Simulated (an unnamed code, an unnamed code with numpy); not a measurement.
# CdS (Greenockite): strain of the first free axis against imposed strain, fitted and tested on a withheld row

The database entry behind the starting cell differs from later determinations by our own check (about 0.35 % long), so it need not match the best structure at ambient conditions.

System: CdS (Greenockite), 2 Cd and 2 S in the cell. From the study “CdS (Greenockite) under biaxial strain, [001] free”.

Method: DFT r2SCAN, scalar-relativistic, plane waves, PAW; PAW set soft_1 (unnamed code). Settings shared by all rows: cutoff 500 eV, 6×6×4 k-mesh. Under compression the gap changes by -22 meV for each per cent of compression (line through 5 points, worst residual 3 meV). Under tension the gap does not follow a straight line: it runs through 1.627, 1.631, 1.613, 1.587 and 1.562 eV. Semilocal functionals usually give gaps that are too small, and light masses that are too light along with them. Spin–orbit coupling is left out, which can shift and split bands of the heavier elements.

In-plane strain imposed, axis [001] free.

Computed values, one withheld:

| imposed strain | strain of the first free axis |
| --- | --- |
| -0.02 | 0.01903 |
| -0.015 | 0.01445 |
| -0.01 | 0.00963 |
| -0.005 | 0.00482 |
| 0 | 0.00000 |
| 0.005 | ? |
| 0.01 | -0.00963 |
| 0.015 | -0.01445 |
| 0.02 | -0.01941 |

Fit the rows given and predict the strain of the first free axis at imposed strain = 0.005.

**Law.** Within linear elasticity a free axis answers in proportion to the imposed strain x; a constant takes up the residual stress of the start and a quadratic term the anharmonic part. In symbols, η = c0 + c1 x + c2 x².

**Fit.** Least squares on 8 rows gives c0 = 4.4498e-5, c1 = -0.961925 and c2 = -0.491939.

| imposed strain | computed | fit | computed − fit |
| --- | --- | --- | --- |
| -0.02 | 0.01903 | 0.019086 | -0.000056 |
| -0.015 | 0.01445 | 0.014363 | 0.000087 |
| -0.01 | 0.00963 | 0.009615 | 0.000015 |
| -0.005 | 0.00482 | 0.004842 | -0.000022 |
| 0 | 0.00000 | 0.000044 | -0.000044 |
| 0.01 | -0.00963 | -0.009624 | -0.000006 |
| 0.015 | -0.01445 | -0.014495 | 0.000045 |
| 0.02 | -0.01941 | -0.019391 | -0.000019 |

The ratio is c1 = -0.962.

**Prediction.** At imposed strain = 0.005 the law predicts -0.004777. The computed value is -0.00482, 0.000043 below the prediction (0.9 % of it). The row lies between fitted rows, so this is an interpolation. The miss is about equal to the rms residual of the fit, 0.000045.

Wall times in the study that this comes from, which may hold more runs than are used here (unnamed code, r2SCAN, CdS, 4 atoms, k-mesh 6×6×4, cutoff 500 eV), all on 4 threads of Arm Neoverse V1, shared host:

| run | dense mesh | runs | wall time |
| --- | --- | --- | --- |
| SCF | – | 1 | 5.3 s |
| cell relaxation | – | 2 | 11 to 23 s each |
| relaxation of atoms | – | 13 | 12 to 24 s each |
| SCF, dense-mesh levels and bands, from a saved state | 12×12×6 | 9 | 19 to 21 s each |
| SCF and states at listed k-points, from a saved state | – | 9 | 18 to 20 s each |

Each time is that of one step. Some steps read the files of earlier runs, which need not all be listed here.

[Hosts, paths, dates, database ids (printed as entryN), source tags and the programs' standing remarks are cut or masked in the printed files.]
